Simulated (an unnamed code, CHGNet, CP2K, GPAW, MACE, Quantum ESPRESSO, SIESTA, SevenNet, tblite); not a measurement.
# SIESTA on Pnnm (COD entry) AlH3, size series (24 atoms): settings against a plane-wave reference, part 2 of 2

Wanted: SIESTA inputs and outputs for Pnnm (COD entry) AlH3, size series (24 atoms), checked against a plane-wave reference.

Program: SIESTA 5.4.2; the method stands at each step. Banners, paths, timers and routine set-up lines are dropped from the logs unmarked, and long logs keep their key lines alone; longer cuts are marked. The potentials were converted by us to PSML.

So far. Step 3 (PBE, SZP, shift 0.01 Ry, mesh 300 Ry): Against the first run (8.6 %), the force difference from the reference is 39 %, with 126 basis functions against 168: the smaller basis costs accuracy. Step 4 (LDA, DZP, shift 0.01 Ry, mesh 300 Ry): Against the first run (8.6 %), the force difference from the reference is 10 %; the model has changed, so this is no error of the program alone.

**5. PBE, DZ, shift 0.01 Ry, mesh 300 Ry**

Method: Kohn-Sham DFT, PBE, PseudoDojo 0.4.1 norm-conserving pseudopotentials (converted to PSML), numerical atomic orbitals (DZ), diagonalisation.

The pseudopotential files are exchanged too: the .psml files are now those for PBE.

input.fdf reads:

```
SystemLabel cell
NumberOfAtoms 24
NumberOfSpecies 2
%block ChemicalSpeciesLabel
  1 13 Al
  2 1 H
%endblock ChemicalSpeciesLabel
LatticeConstant 1.0 Ang
%block LatticeVectors
  5.38060 0.00000 0.00000
  0.00000 7.35550 0.00000
  0.00000 0.00000 5.77510
%endblock LatticeVectors
PAO.BasisSize DZ
PAO.EnergyShift 0.01 Ry
XC.Functional GGA
XC.Authors PBE
MeshCutoff 300 Ry
%block kgrid_Monkhorst_Pack
  1 0 0 0.0
  0 1 0 0.0
  0 0 1 0.0
%endblock kgrid_Monkhorst_Pack
SolutionMethod diagon
OccupationFunction FD
ElectronicTemperature 580 K
SCF.Mixer.Method Pulay
SCF.Mixer.Weight 0.15
SCF.Mixer.History 8
SCF.Mix Hamiltonian
MaxSCFIterations 300
SCF.DM.Tolerance 1e-04
SCF.H.Tolerance 1.0e-3 eV
WriteForces T
Write.HirshfeldPop T
Write.VoronoiPop T
Write.DM F
Write.H F
XML.Write F
AtomicCoordinatesFormat Fractional
%block AtomicCoordinatesAndAtomicSpecies
[... 24 atom lines left out: the same atoms as in the first run ...]
%endblock AtomicCoordinatesAndAtomicSpecies
```

On the command line:

```bash
$ OMP_NUM_THREADS=1 siesta < input.fdf > output.txt
```

Log:

```text
Version         : 5.4.2
reinit: System Name:
reinit: System Label: cell
initatom: Reading input for the pseudopotentials and atomic orbitals ----------
Species number:   1 Atomic number:   13 Label: Al
Species number:   2 Atomic number:    1 Label: H
Ground state valence configuration (from tables):   3s02  3p01  3d00  4f00
Ground state valence configuration (from tables):   1s01  2p00  3d00  4f00
---- Processing specs for species: Al
GGA--PBE XC_GGA_X_PBE--XC_GGA_C_PBE pb
---- Processing specs for species: H
GGA--PBE XC_GGA_X_PBE--XC_GGA_C_PBE pb
Using PAO.SplitTailNorm
%block ChemicalSpeciesLabel
    1   13 Al                      # Species index, atomic number, species label
    2    1 H                       # Species index, atomic number, species label
[... lines left out ...]
Total number of electrons:    36.000000
[... lines left out ...]
stepf: Fermi-Dirac step function
        iscf     Eharris(eV)        E_KS(eV)     FreeEng(eV)     dDmax    Ef(eV) dHmax(eV)
[... lines left out ...]
SCF Convergence by DM+H criterion
[... lines left out ...]
SCF cycle converged after 10 iterations
[... lines left out ...]
   Max    2.705706
[... lines left out ...]
   Max    2.705706    constrained
Stress tensor Voigt[x,y,z,yz,xz,xy] (kbar):      -71.67      -64.81       42.78        1.18        1.75       10.61
[... lines left out ...]
siesta: DEna    =       -18.017399
siesta: DUscf   =         6.483401
siesta: Ex      =      -313.887571
siesta: Ec      =       -35.417864
siesta: Exc     =      -349.305435
siesta: Eharris =      -657.088362
siesta: Etot    =      -657.088362
siesta: FreeEng =      -657.088362
siesta: Final energy (eV):
siesta:  Band Struct. =    -369.775737
siesta:       Kinetic =     418.617317
siesta:       Hartree =      99.229261
siesta:         Exch. =    -313.887571
siesta:         Corr. =     -35.417864
siesta:   Exch.-corr. =    -349.305435
siesta:  Ion-electron =    -587.408467
siesta:       Ion-ion =    -238.221037
siesta:         Total =    -657.088362
siesta:         Fermi =      -4.550268
siesta: Stress tensor (static) (eV/Ang**3):
siesta:    -0.044735    0.006620    0.001095
siesta:     0.006620   -0.040450    0.000735
siesta:     0.001095    0.000735    0.026701
siesta: Cell volume =        228.561152 Ang**3
siesta: Pressure (static):
siesta:                Solid            Molecule  Units
siesta:           0.00021232          0.00015610  Ry/Bohr**3
siesta:           0.01949465          0.01433219  eV/Ang**3
siesta:          31.23387802         22.96269587  kBar
    Orbital volume contribution        =           7.391026 eV
    (Free)E + p_basis*V_orbitals       =        -649.697336 eV
    (Free)Eharris+ p_basis*V_orbitals  =        -649.697336 eV
Hirshfeld Atomic Populations:
Atom #   charge [q] valence [e]  Species
     1     0.353030    2.646970  Al
     2     0.365592    2.634408  Al
     3     0.263447    2.736553  Al
[...]
7    -0.098269    1.098269  H
     8    -0.103265    1.103265  H
     9    -0.104256    1.104256  H
[...]
--------------------
 Total    -0.000004
Voronoi Atomic Populations:
Atom #   charge [q] valence [e]  Species
[...]
5     0.279338    2.720662  Al
     6     0.266697    2.733303  Al
[...]
23    -0.111332    1.111332  H
    24    -0.125824    1.125824  H
--------------------
 Total    -0.000004
```

Numbers from this run, and their distance from the reference:

| Quantity | Value |
| --- | --- |
| r.m.s. force component | 0.8348 eV/Å |
| r.m.s. difference of force components | 174.1 meV/Å |
| longest difference of force vectors | 666.7 meV/Å |
| force difference over r.m.s. force | 24.97 % |
| slope of forces against the reference's | 1.186 |
| correlation of force components | 0.9903 |
| gap (highest filled to lowest empty level) | 3.392 eV |
| gap difference | -0.2835 eV |
| pressure | 3.123 GPa |
| pressure difference | 2.823 GPa |

This is a coarse setting, run to see what it loses.

Against the first run (8.6 %), the force difference from the reference is 25 %, with 84 basis functions against 168: the smaller basis costs accuracy.

The difference per atom is largest on Al (0.45 eV/Å on average, against 0.15 on H).

**6. PBE, DZP, shift 0.002 Ry, mesh 300 Ry**

Method: Kohn-Sham DFT, PBE, PseudoDojo 0.4.1 norm-conserving pseudopotentials (converted to PSML), numerical atomic orbitals (DZP), diagonalisation.

Edit input.fdf of step 5 so:

```diff
@@ -13,4 +13,4 @@
 %endblock LatticeVectors
-PAO.BasisSize DZ
-PAO.EnergyShift 0.01 Ry
+PAO.BasisSize DZP
+PAO.EnergyShift 0.002 Ry
 XC.Functional GGA
```

Log:

```text
Version         : 5.4.2
reinit: System Name:
reinit: System Label: cell
initatom: Reading input for the pseudopotentials and atomic orbitals ----------
Species number:   1 Atomic number:   13 Label: Al
Species number:   2 Atomic number:    1 Label: H
Ground state valence configuration (from tables):   3s02  3p01  3d00  4f00
[... lines left out ...]
        iscf     Eharris(eV)        E_KS(eV)     FreeEng(eV)     dDmax    Ef(eV) dHmax(eV)
[... lines left out ...]
SCF Convergence by DM+H criterion
[... lines left out ...]
SCF cycle converged after 11 iterations
[... lines left out ...]
   Max    2.224668
[... lines left out ...]
   Max    2.224668    constrained
Stress tensor Voigt[x,y,z,yz,xz,xy] (kbar):      -67.88      -47.73       54.61        1.35        1.53        8.62
[... lines left out ...]
siesta: FreeEng =      -661.273090
[... lines left out ...]
siesta:         Fermi =      -6.785064
[... lines left out ...]
siesta:           0.01269028          0.00595839  eV/Ang**3
siesta:          20.33207792          9.54639066  kBar
    Orbital volume contribution        =          21.112644 eV
    (Free)E + p_basis*V_orbitals       =        -640.160447 eV
    (Free)Eharris+ p_basis*V_orbitals  =        -640.160447 eV
Hirshfeld Atomic Populations:
Atom #   charge [q] valence [e]  Species
     1     0.326001    2.673999  Al
     2     0.337477    2.662523  Al
     3     0.266764    2.733236  Al
[...]
7    -0.103042    1.103042  H
     8    -0.106550    1.106550  H
     9    -0.098153    1.098153  H
[...]
--------------------
 Total    -0.000001
Voronoi Atomic Populations:
Atom #   charge [q] valence [e]  Species
[...]
5     0.282592    2.717408  Al
     6     0.268031    2.731969  Al
[...]
23    -0.105711    1.105711  H
    24    -0.117742    1.117742  H
--------------------
 Total    -0.000001
```

Compared with the plane-wave run:

* r.m.s. force component: 0.7264 eV/Å
* r.m.s. difference of force components: 66.29 meV/Å
* longest difference of force vectors: 249.9 meV/Å
* force difference over r.m.s. force: 9.511 %
* slope of forces against the reference's: 1.039
* correlation of force components: 0.9965
* gap (highest filled to lowest empty level): 3.619 eV
* gap difference: -0.0568 eV
* pressure: 2.033 GPa
* pressure difference: 1.733 GPa

Against the first run (8.6 %), the force difference from the reference is 9.5 %.

**7. Side by side**

Differences are against the plane-wave reference, forces as r.m.s. over components; share is that over the reference's r.m.s. force, slope the least-squares factor from reference forces to these. Total energies of different programs have different zeros and aren't compared.

```
                                                 run  Δ force, r.m.s. (meV/Å)  share (%)  slope  Δ pressure (GPa)  Δ gap (eV)
                                           reference                        -          -      -                 -           -
         SIESTA PBE, DZP, shift 0.01 Ry, mesh 300 Ry                     60.2       8.63  1.042              1.49     -0.0447
SIESTA PBE, SZP, shift 0.01 Ry, mesh 300 Ry (coarse)                      272       39.0  1.128              3.34      -0.175
         SIESTA LDA, DZP, shift 0.01 Ry, mesh 300 Ry                     71.5       10.3  0.988            -0.714      -0.366
 SIESTA PBE, DZ, shift 0.01 Ry, mesh 300 Ry (coarse)                      174       25.0  1.186              2.82      -0.283
        SIESTA PBE, DZP, shift 0.002 Ry, mesh 300 Ry                     66.3       9.51  1.039              1.73     -0.0568
```

Rows marked coarse were listed beforehand as settings not expected to be converged; some can still land near the reference.

Mean charges by element (e), by run and scheme:

```
                                         run     scheme     Al      H
                                   reference     Löwdin  +0.65  -0.19
 SIESTA PBE, DZP, shift 0.01 Ry, mesh 300 Ry  Hirshfeld  +0.29  -0.10
 SIESTA LDA, DZP, shift 0.01 Ry, mesh 300 Ry  Hirshfeld  +0.27  -0.09
SIESTA PBE, DZP, shift 0.002 Ry, mesh 300 Ry  Hirshfeld  +0.30  -0.10
```

The reference's Löwdin charges lack the electrons that the projection spills, 0.018 e an atom on average.

A second geometry, displaced anew (every atom was moved at random, 0.06 Å r.m.s. a Cartesian component (hydrogen 0.6 of that)), gives an energy difference that all programs can be tested on. The reference puts it at -5.764 meV/atom.

```
                                         run  energy less the first geometry's (meV/atom)  error (meV/atom)  force share at the second geometry (%)
 SIESTA PBE, DZP, shift 0.01 Ry, mesh 300 Ry                                       -4.830             0.933                                    8.01
 SIESTA PBE, SZP, shift 0.01 Ry, mesh 300 Ry                                      -0.6556              5.11                                    33.0
 SIESTA LDA, DZP, shift 0.01 Ry, mesh 300 Ry                                       -3.034              2.73                                    9.68
  SIESTA PBE, DZ, shift 0.01 Ry, mesh 300 Ry                                       -10.97             -5.21                                    22.4
SIESTA PBE, DZP, shift 0.002 Ry, mesh 300 Ry                                       -4.656              1.11                                    8.88
```

**8. Outcome**

| Property | Result |
| --- | --- |
| nearest in forces | SIESTA PBE, DZP, shift 0.01 Ry, mesh 300 Ry, 8.6 % |

In words: The PBE runs in local orbitals, coarse settings apart, differ by 8.6 % (SIESTA PBE, DZP, shift 0.01 Ry, mesh 300 Ry) to 9.5 % (SIESTA PBE, DZP, shift 0.002 Ry, mesh 300 Ry); basis, grid and potentials can all enter. Rows with another functional or a dispersion term differ by 10 % (SIESTA LDA, DZP, shift 0.01 Ry, mesh 300 Ry), which mixes the change of model with differences of basis and potentials. Runs with settings chosen to be coarse differ by 25 % (SIESTA PBE, DZ, shift 0.01 Ry, mesh 300 Ry) to 39 % (SIESTA PBE, SZP, shift 0.01 Ry, mesh 300 Ry), their programs' other errors included. SIESTA PBE, DZ, shift 0.01 Ry, mesh 300 Ry stiffens the forces by a factor of 1.19 while following their directions (correlation 0.990); the slopes of the 5 SIESTA runs lie between 0.99 and 1.19; the difference isn't even, but is largest on one element. At the same functional, gaps differ from the reference's 3.68 eV by between -0.28 and -0.04 eV. These are spacings on the run's k-points, which needn't hold the band edges. In pressure, SIESTA PBE, SZP, shift 0.01 Ry, mesh 300 Ry misses by +3.3 GPa, at the same functional. Charges hang on scheme and program or settings: among these rows the mean for Al runs from +0.27 to +0.65 e. The energy difference between the two geometries, -5.76 meV/atom in the reference, is met best by SIESTA PBE, DZP, shift 0.01 Ry, mesh 300 Ry (+0.933) and worst by SIESTA PBE, SZP, shift 0.01 Ry, mesh 300 Ry (coarse) (+5.11) and SIESTA PBE, DZ, shift 0.01 Ry, mesh 300 Ry (coarse) (-5.21). The cell is under 6 Å thick along two periodic directions, so every atom has periodic images of itself close by, which move with it and show among its neighbours and in g(r). The reference's stress is far from hydrostatic: its diagonal is 4.2, 3.2, -6.4 GPa, compression counted positive. The electronic-structure runs sample only Γ, in a cell whose shortest periodic width is 5 Å.

[Also dropped from logs without a mark: logging warnings of Python, and SIESTA's first energy breakdown and zero terms.]

[Logs are printed without paths, hosts, clocks, repeated set-up lines and the standing remarks that a program may print on its own settings, such as how far it seeks lower states.]

[Hosts, paths, dates, database ids (printed as entryN), source tags and the programs' standing remarks are cut or masked in the printed files.]

[This study's Quantum ESPRESSO runs used version 7.5.]
